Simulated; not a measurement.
# GaAs (F-43m): how G0W0 depends on its starting point

How much of the starting functional survives in the G0W0 gap of GaAs (F-43m)?

Program: an electronic-structure code. Level of theory: G0W0 on several functionals, plane waves, PAW. Results are calculated unless marked as measured.

Most raw output is cut from this account.

In doubt: masses and optical values from hybrid runs of this build are listed as unsure (steps 4, 5, 6), which bears on the screening that GW takes from such a start.

## 1. The structure

It takes space group F-43m (No. 216, cubic). The conventional cell has a = 5.654 Å, b = 5.654 Å, c = 5.654 Å, α = 90.00°, β = 90.00°, γ = 90.00°. Ga has 4 As at 2.45 Å nearest. As has 4 Ga at 2.45 Å nearest. Farther neighbours are not listed.

The cell and positions come from the Crystallography Open Database and are kept as given unless a step says otherwise.

## 2. G0W0 on LDA

G0W0 replaces the xc potential by the self-energy, built once from these orbitals. Only a window of levels is corrected, while the sums run over the empty bands that the input names. This step takes PAW set soft_1 files.

This step: G0W0 on LDA, plane waves, PAW; PAW set soft_1.

Input file input.yaml:

```yaml
crystal:
  lattice:
    - [0.0, 2.82685, 2.82685]
    - [2.82685, 0.0, 2.82685]
    - [2.82685, 2.82685, 0.0]
  atoms:
    - { symbol: Ga, position: [0.0, 0.0, 0.0] }
    - { symbol: As, position: [0.25, 0.25, 0.25] }
kpoints:
  mp_grid: { grid: [6, 6, 6] }
hamiltonian:
  xc: lda
  pseudopotentials: { kind: paw, paw: { folder: soft_1 }, xc_functional: pbe }
scf:
  occupations: { method: fixed }
gw:
  n_empty_bands: 102
  ecut_chi: 100
  qp_bands: [v2, c2]
  qp_kpoints: band_edges
  screening: { model: contour_deformation }
```

Run with:

```bash
> dft run input.yaml --threads 3 --pin off --max-ram 92160MiB --backend cuda --events-out ev --progress --plain --runs-dir out --devices 1 --max-vram 13GiB
```

Wall time 17 s (1 × NVIDIA H100 80GB HBM3 (shared by 6 runs) with 3 threads of AMD EPYC 7R13 (Zen 3), shared host); peak memory 1.1 GiB.

This step gave:

```yaml
bands_summed: 116
rpa_eps_infinity_on_this_mesh_eigenvalues: 221.9, 221.9, 221.9
plane_waves_in_the_screening_matrix: 113
q_points_in_the_mesh: 216
g0w0_gap_on_the_mesh: 1.151 eV
k_of_the_valence_top: 0, 0, 0
k_of_the_conduction_bottom: 0, 0, 0
starting_gap_on_the_mesh: 0.2833 eV
z_at_the_valence_top: 0.7470
z_at_the_conduction_bottom: 0.7584
least_direct_g0w0_gap_on_the_computed_points: 1.151 eV
```

The gap on the mesh goes from 0.28 eV to 1.15 eV, a correction of +0.87 eV. The program marks an edge row as in doubt. Between the two edge states, bare exchange in place of the xc potential would open the gap by 5.61 eV, and correlation takes back 4.74 eV.

## 3. G0W0 on PBE

One-shot GW remembers its start. Another functional's orbitals and levels show by how much.

This step: G0W0 on PBE, plane waves, PAW; PAW set soft_1.

input.yaml: that of step 2 with these lines changed.

```diff
@@ -11,4 +11,4 @@
 hamiltonian:
-  xc: lda
-  pseudopotentials: { kind: paw, paw: { folder: soft_1 }, xc_functional: pbe }
+  xc: pbe
+  pseudopotentials: { kind: paw, paw: { folder: soft_1 } }
 scf:
```

Elapsed: 19 s, on 1 × NVIDIA H100 80GB HBM3 (shared by 6 runs) with 3 threads; peak memory 1.1 GiB; 15 s of CPU time.

This step gave:

* bands summed: 116
* RPA ε∞ on this mesh (eigenvalues): 50.08, 50.08, 50.08
* plane waves in the screening matrix: 113
* q-points in the mesh: 216
* G0W0 gap on the mesh: 1.311 eV
* k of the valence top: 0, 0, 0
* k of the conduction bottom: 0, 0, 0
* starting gap on the mesh: 0.5160 eV
* Z at the valence top: 0.7493
* Z at the conduction bottom: 0.7606
* least direct G0W0 gap on the computed points: 1.311 eV

Against the run with 6×6×6 mesh, 102 empty bands, screening to 100 eV, PAW set soft_1 files on LDA, the gap moves by +0.16 eV, while the start moved by +0.23 eV.

## 4. G0W0 on HSE06

This step: G0W0 on HSE06, plane waves, PAW; PAW set soft_1.

input.yaml: that of step 3 with these lines changed.

```diff
@@ -11,3 +11,3 @@
 hamiltonian:
-  xc: pbe
+  xc: hse06
   pseudopotentials: { kind: paw, paw: { folder: soft_1 } }
```

The job ended after 35 s (1 × NVIDIA H100 80GB HBM3 (shared by 6 runs) with 3 threads; peak memory 1.4 GiB; 39 s of CPU time).

This step gave:

| Property | Result |
| --- | --- |
| bands summed | 116 |
| RPA ε∞ on this mesh (eigenvalues) | 12.41, 12.41, 12.41 |
| plane waves in the screening matrix | 113 |
| G0W0 gap on the mesh | 1.797 eV |
| k of the valence top | 0, 0, 0 |
| k of the conduction bottom | 0, 0, 0 |
| starting gap on the mesh | 1.421 eV |
| least direct G0W0 gap on the computed points | 1.797 eV |

Against the run with 6×6×6 mesh, 102 empty bands, screening to 100 eV, PAW set soft_1 files on PBE, the gap moves by +0.49 eV, while the start moved by +0.90 eV.

## 5. G0W0 on PBE0

This step: G0W0 on PBE0, plane waves, PAW; PAW set soft_1.

input.yaml: that of step 4 with these lines changed.

```diff
@@ -11,3 +11,3 @@
 hamiltonian:
-  xc: hse06
+  xc: pbe0
   pseudopotentials: { kind: paw, paw: { folder: soft_1 } }
```

The job ended after 33 s (1 × NVIDIA H100 80GB HBM3 (shared by 6 runs) with 3 threads; peak memory 1.4 GiB; 34 s of CPU time).

Numbers from this step:

| Item | Value |
| --- | --- |
| bands summed | 116 |
| RPA ε∞ on this mesh (eigenvalues) | 9.871, 9.871, 9.871 |
| plane waves in the screening matrix | 113 |
| G0W0 gap on the mesh | 1.957 eV |
| k of the valence top | 0, 0, 0 |
| k of the conduction bottom | 0, 0, 0 |
| starting gap on the mesh | 2.011 eV |
| least direct G0W0 gap on the computed points | 1.957 eV |

Against the run with 6×6×6 mesh, 102 empty bands, screening to 100 eV, PAW set soft_1 files on HSE06, the gap moves by +0.16 eV, while the start moved by +0.59 eV.

## 6. G0W0 on Hartree-Fock

This step: G0W0 on Hartree-Fock, plane waves, PAW; PAW set soft_1.

input.yaml: that of step 5 with these lines changed.

```diff
@@ -11,3 +11,3 @@
 hamiltonian:
-  xc: pbe0
+  xc: hf
   pseudopotentials: { kind: paw, paw: { folder: soft_1 } }
```

It took 39 s on 1 × NVIDIA H100 80GB HBM3 (shared by 6 runs) with 3 threads; peak memory 1.4 GiB; 45 s of CPU time.

Numbers from this step:

```
bands summed                                 : 116
RPA ε∞ on this mesh (eigenvalues)            : 3.803, 3.803, 3.803
plane waves in the screening matrix          : 113
G0W0 gap on the mesh                         : 3.395 eV
k of the valence top                         : 0, 0, 0
k of the conduction bottom                   : 0, -0.5, -0.5
starting gap on the mesh                     : 7.121 eV
least direct G0W0 gap on the computed points : 3.543 eV
```

Against the run with 6×6×6 mesh, 102 empty bands, screening to 100 eV, PAW set soft_1 files on PBE0, the gap moves by +1.44 eV, while the start moved by +5.11 eV.

## 7. The starts together

All on the 6×6×6 mesh with 102 empty bands and screening to 100 eV. Times are wall times on 1 × NVIDIA H100 80GB HBM3 (shared by 6 runs) with 3 threads of AMD EPYC 7R13 (Zen 3), shared host, good to a factor of about two.

| start | starting gap (eV) | shift (eV) | G0W0 gap (eV) | RPA ε∞ (harmonic mean) | Z (valence, conduction) | time |
| --- | --- | --- | --- | --- | --- | --- |
| LDA | 0.28 | +0.87 | 1.15 | 221.89 | 0.75, 0.76 | 17 s |
| PBE | 0.52 | +0.79 | 1.31 | 50.08 | 0.75, 0.76 | 19 s |
| HSE06 | 1.42 | +0.38 | 1.80 | 12.41 | 0.79, 0.80 | 35 s |
| PBE0 | 2.01 | −0.05 | 1.96 | 9.87 | 0.81, 0.81 | 33 s |
| Hartree-Fock | 7.12 | −3.73 | 3.40 | 3.80 | 0.88, 0.89 | 39 s |

How the two edges are built up, in eV (the quasiparticle level is the starting level plus Σx plus Σc less Vxc):

| run | edge | start | Σx | Σc | Vxc | Z | QP |
| --- | --- | --- | --- | --- | --- | --- | --- |
| LDA | valence top | 7.62 | -16.85 | 1.04 | -15.66 | 0.75 | 7.46 |
| LDA | conduction bottom | 7.90 | -12.21 | -3.70 | -16.62 | 0.76 | 8.61 |
| PBE | valence top | 7.93 | -16.87 | 1.15 | -15.32 | 0.75 | 7.54 |
| PBE | conduction bottom | 8.45 | -12.04 | -3.61 | -16.05 | 0.76 | 8.85 |
| HSE06 | valence top | 7.52 | -16.77 | 1.08 | -15.53 | 0.79 | 7.37 |
| HSE06 | conduction bottom | 8.94 | -11.46 | -3.61 | -15.29 | 0.80 | 9.16 |
| PBE0 | valence top | 7.20 | -16.79 | 1.02 | -15.86 | 0.81 | 7.29 |
| PBE0 | conduction bottom | 9.21 | -11.44 | -3.55 | -15.03 | 0.81 | 9.25 |

For a hybrid start, Vxc holds its share of exact exchange.

## 8. Outcome

* G0W0@LDA: 1.15 eV (start 0.28 eV)
* G0W0@PBE: 1.31 eV (start 0.52 eV)
* G0W0@HSE06: 1.80 eV (start 1.42 eV)
* G0W0@PBE0: 1.96 eV (start 2.01 eV)
* G0W0@Hartree-Fock: 3.40 eV (start 7.12 eV)
* known limits: not at the basis limit; mesh may overstate the screening; screening runs away on this mesh; no spin-orbit coupling; coarse k mesh

What this shows: The starting gaps span 6.84 eV and the G0W0 gaps 2.24 eV. Between LDA and Hartree-Fock, 2.24 eV of the 6.84 eV survives, 33 %. On Hartree-Fock the correction is negative: that start lies above its own G0W0 value. The smallest correction, −0.05 eV, is on PBE0, the start nearest to reproducing itself. Bands and cutoff are finite, so the gap is not at the basis limit. The miss can reach some tenths of an eV and take either sign; the mesh is an error of its own. The 6×6×6 mesh is coarse for this cell (its supercell is 24 Å along the shortest edge). The RPA ε∞ on it, from the LDA start, is 221.89; such meshes misread the long-range screening, most where the gap is narrow. The program warns that the mesh is coarse for exact exchange, which bears on the hybrid start's gap. For the PBE start: The RPA ε∞ on this mesh reaches over 25; with a narrow direct gap a coarse mesh can overstate it, and the correction is then too small. For the LDA start: On this mesh the RPA ε∞ passes 90, more than nearly any semiconductor shows; a coarse mesh does this where one point with a narrow direct gap carries much weight. The screening is then too strong, and the G0W0 gap should not be taken as the material's. The many-body steps are scalar-relativistic: spin-orbit coupling is not in them. The program marks a band-edge row as in doubt, so the gap is less sure than its digits.

[Paths, hosts, dates, memory and timing lines, banners, echoed tables and standing remarks are left out of the program output.]

[Logs are printed without paths, hosts, clocks, repeated set-up lines and the standing remarks that a program may print on its own settings, such as how far it seeks lower states.]

[Runs of the session that timed out or met a known fault of the program may be left out.]

[Cells called generated may have been cut or substituted from an entry of the Crystallography Open Database or the Materials Project.]

[Hosts, paths, dates, database ids (printed as entryN), source tags and the programs' standing remarks are cut or masked in the printed files.]
